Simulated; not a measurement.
# Dielectric function and optical constants of MgI2, part 2 of 2

Wanted: where MgI2 starts to absorb, how strongly, and its refractive index. The cell comes from an older database entry, whose edges can differ from later determinations, mostly by under a per cent.

DFT, PBE, plane-wave PAW, default files, scalar-relativistic, independent-particle optical response without local fields.

So far, electronic dielectric constant ε∞, mean over x, y and z (by symmetry where fewer were run): step 3 (spectrum) 5.00.

The database entry behind the starting cell has ideal inner coordinates that were not refined, so it need not match the best structure at ambient conditions.

## (4) Static response with local fields

Perturbation theory gives the static response with local fields and the functional's kernel, and it needs no empty bands.

This step: DFT, PBE, plane-wave PAW, default files, scalar-relativistic, static field response by perturbation theory with local fields.

Contents of input.yaml:

```yaml
crystal:
  lattice:
    - [4.14, 0.0, 0.0]
    - [-2.07, 3.5853451717, 0.0]
    - [0.0, 0.0, 6.88]
  atoms:
    - { symbol: I, position: [0.6666666667, 0.3333333333, 0.75] }
    - { symbol: I, position: [0.3333333333, 0.6666666667, 0.25] }
    - { symbol: Mg, position: [0.0, 0.0, 0.0] }
kpoints:
  mp_grid: { grid: [6, 6, 4] }
scf:
  occupations: { method: fixed }
hamiltonian:
  xc: pbe
  pseudopotentials: { kind: paw }
dielectric: {}
```

Started as:

```sh
> dft run input.yaml --threads 4 --pin off --max-ram 8192MiB --backend cpu --events-out ev --progress --plain --runs-dir out
```

Numbers of over 12 decimals in the logs are rounded to 6 here.

The program printed:

```text
[...]
Crystal: 3 atoms, lattice volume = 102.122 Å³
Basis set: ecut = 420 eV, 1979 PW (Γ), exchange–correlation on 60×60×96 points (8 copies of the dense FFT grid, shifted against one another)
Bands: 27, of which v1, the nominal top of the filled ones, is band 22 counted from 1 (21 counted from 0)
Symmetry: 12 space group operations
k-points: 47 of 144 (irreducible under 2 space group operations, time reversal used)
[...]
SCF iter   1: F=—  HF=-16952.765314 eV  |F-HF|=—  |Δ(HF+E_count)|=         —  Δρ=6.70e-4  dr2=3.49e-4  ethr=1.77e-3  ⟨swp⟩=5.1  Hψ=4854  notcnv=0  defer=127
[...]
SCF iter   9: F=-16952.764576 eV  HF=-16952.764576 eV  |F-HF|=4.00e-11  |Δ(HF+E_count)|=  1.38e-10  Δρ=1.79e-7  dr2=4.92e-11  ethr=1.00e-12  ⟨swp⟩=10.7  Hψ=5754  notcnv=0
SCF 1 converged in 9 iterations: F = -16952.764576 eV  dr2 = 4.92e-11
[...]
DFPT response loops at Γ: preconditioner auto → Resta (q_TF=auto, 2.371 Å⁻¹)  ε∞=4.1 (no band partly filled); β = 1.00, the filter's whole step (`scf.mixing.beta` (0.50) is not read by the response loops at its default; to damp them type it under 1.00, their step now; it binds the ground state too); Broyden in place of MSR1
── the response to a field inside a basis, on 10×10×6 k-points: an SCF that follows is theirs, and a resumed run solves both again ──
Bands: 23, of which v1, the nominal top of the filled ones, is band 22 counted from 1 (21 counted from 0)
k-points: 165 of 600 (irreducible under 4 space group operations)
[...]
Eigensolver: Dense (165 Hₖ)
SCF iter   1: F=—  HF=-16952.760209 eV  |F-HF|=—  |Δ(HF+E_count)|=         —  Δρ=6.06e-5  dr2=1.65e-6  ethr=1.00e-1
[...]
SCF iter   3: F=-16952.760213 eV  HF=-16952.760213 eV  |F-HF|=3.01e-8  |Δ(HF+E_count)|=   1.08e-6  Δρ=4.65e-6  dr2=2.79e-8  ethr=1.13e-9
SCF 1 converged in 3 iterations: F = -16952.760213 eV  dr2 = 2.79e-8
[...]
SCF converged after 9 iterations
Free energy (F): -16952.764576 eV
[...]
Internal energy: -16952.764576 eV  (E = F + TS)
E sigma→0 (E₀):  -16952.764576 eV
Fermi energy:    4.966316 eV
[...]
--- Band table (eV; the first three rows and the last of 47) ---
  k-point 0: bands = [... 18 lower, 4.6009, 4.9426, 4.9663, 4.9663, 8.6080, 9.8335, 11.7908, 11.7908, ... 1 higher]
  k-point 1: bands = [... 18 lower, 4.6468, 4.6468, 4.9183, 4.9183, 9.1703, 9.8814, 11.6820, 11.6820, ... 1 higher]
  k-point 2: bands = [... 18 lower, 4.7229, 4.7229, 4.8401, 4.8401, 9.6767, 9.9016, 11.5921, 11.5921, ... 1 higher]
  k-point 46: bands = [... 18 lower, 3.1506, 3.3609, 3.9634, 4.3740, 9.1391, 10.6368, 11.2700, 11.7714, ... 1 higher]
--- Dielectric response (ions clamped): 3 representative field directions + reference, inside a basis on a mesh of 600 k-points (Σ response iterations 15) ---
  ε∞ (high-frequency dielectric tensor):
        4.549486     0.000000    -0.000000
        0.000000     4.549486    -0.000000
       -0.000000    -0.000000     4.123269
  Born effective charges Z* (e; rows j = field, columns β = displacement):
    site 0:
        -1.25174    0.00000    0.00000
        -0.00000   -1.25174   -0.00000
         0.00000   -0.00000   -0.84741
    site 1:
        -1.25174    0.00000    0.00000
         0.00000   -1.25174   -0.00000
        -0.00000   -0.00000   -0.84741
    site 2:
         2.50348    0.00000   -0.00000
        -0.00000    2.50348    0.00000
         0.00000    0.00000    1.69481
  Z* charge neutrality: 1.852e-4 e pre-enforcement
  solved inside a basis spanned on kpoints, on 10×10×6 k-points, its susceptibility summed on 12×12×6: ε∞ is read to err by 1.2e-2, Z* by 1.8e-2 e (field_mesh: kpoints solves on kpoints); Z* is corrected for what the basis lacks
```

Elapsed: 41 s, on 4 threads of Intel Xeon Platinum 8488C (Sapphire Rapids), shared host; peak memory 1.4 GiB; 2.5 min of CPU time.

This step gave:

```
electronic dielectric constant ε∞, mean over x, y and z (by symmetry where fewer were run) : 4.407
```

ε∞ with local fields:

```
4.55 0.00 0.00
0.00 4.55 0.00
0.00 0.00 4.12
```

Diagonal elements. Born, by row:

| atom | Z*xx (e) | Z*yy (e) | Z*zz (e) |
| --- | --- | --- | --- |
| I1 | -1.252 | -1.252 | -0.847 |
| I2 | -1.252 | -1.252 | -0.847 |
| Mg3 | 2.503 | 2.503 | 1.695 |

Mean Born charges are I -1.12 and Mg +2.23, against formal valences of -1 and +2. They are far from isotropic: Mg has +2.50, +2.50 and +1.69 along x, y and z.

## (5) Results

```json
{"gap on the path": "3.47 eV", "least direct gap on the path": "3.64 eV", "electronic dielectric constant ε∞, mean over x, y and z (by symmetry where fewer were run) (independent particles)": "5.00", "absorption onset, first axis (α over 10⁴ cm⁻¹, or the direct gap if that lies higher)": "3.64 eV", "main peak of Im epsilon, first axis": "7.04 eV", "centre of weight of the strongest loss peak in the window, first axis": "16.7 eV", "photocurrent from vertical transitions in a film 500 nm thick on a perfect mirror (two passes), AM1.5G, no front reflection, all carriers collected": "0.220 mA/cm²", "electronic dielectric constant ε∞, mean over x, y and z (by symmetry where fewer were run) (static response with local fields)": "4.41"}
```

In words: At this level (PBE, independent particles) MgI2 has a mean ε∞ = 5.00 (4.41 with local fields) and n = 2.26 at 1550 nm (E ∥ x); absorption sets in near 3.6 eV, and Im ε peaks at 7.0 eV (E ∥ x). The gap is indirect (3.47 eV), so absorption without phonons can begin only at the direct gap of 3.64 eV. Absorption passes 10⁴ cm⁻¹ from the direct gap on, 3.64 eV, in the ultraviolet, so the visible is passed. The strongest loss structure up to 22 eV has its centre of weight at 16.7 eV; a free-electron gas of the 31.4 electrons in the f-sum would put its plasmon at 20.6 eV. Distinct maxima of Im ε, read by a parabola through the highest points, lie at 5.12 eV (8.5), 5.67 eV (8.7) and 7.04 eV (9.6) for E ∥ x or y. The f-sum over the summed bands holds 31.4 of the cell's 44 electrons outside the frozen cores, 32 of which lie in bands more than 12 eV below the Fermi level, whose transitions come at higher energies. Up to 22 eV the strength has a mean oscillator energy of 7.4 eV, close to the main peak. Through 1 µm of it, D65 light comes out colourless, dimmed by reflection (x = 0.315, y = 0.332; 72 % transmitted). At 1064 nm the birefringence n(z) − n(x) is -0.024: the crystal is uniaxial negative at this level. In the base spectrum excitons and phonon-assisted transitions are missing, and so are local fields; PBE gaps are as a rule too small, which pulls the onset down and ε∞ up. In the base run ε includes the program's bounded estimate of what the bands above those summed add. Spin-orbit coupling is left out although heavy atoms are present.

[Logs are printed without paths, hosts, clocks, repeated set-up lines and the standing remarks that a program may print on its own settings, such as how far it seeks lower states.]

[Hosts, paths, dates, database ids (printed as entryN), source tags and the programs' standing remarks are cut or masked in the printed files.]
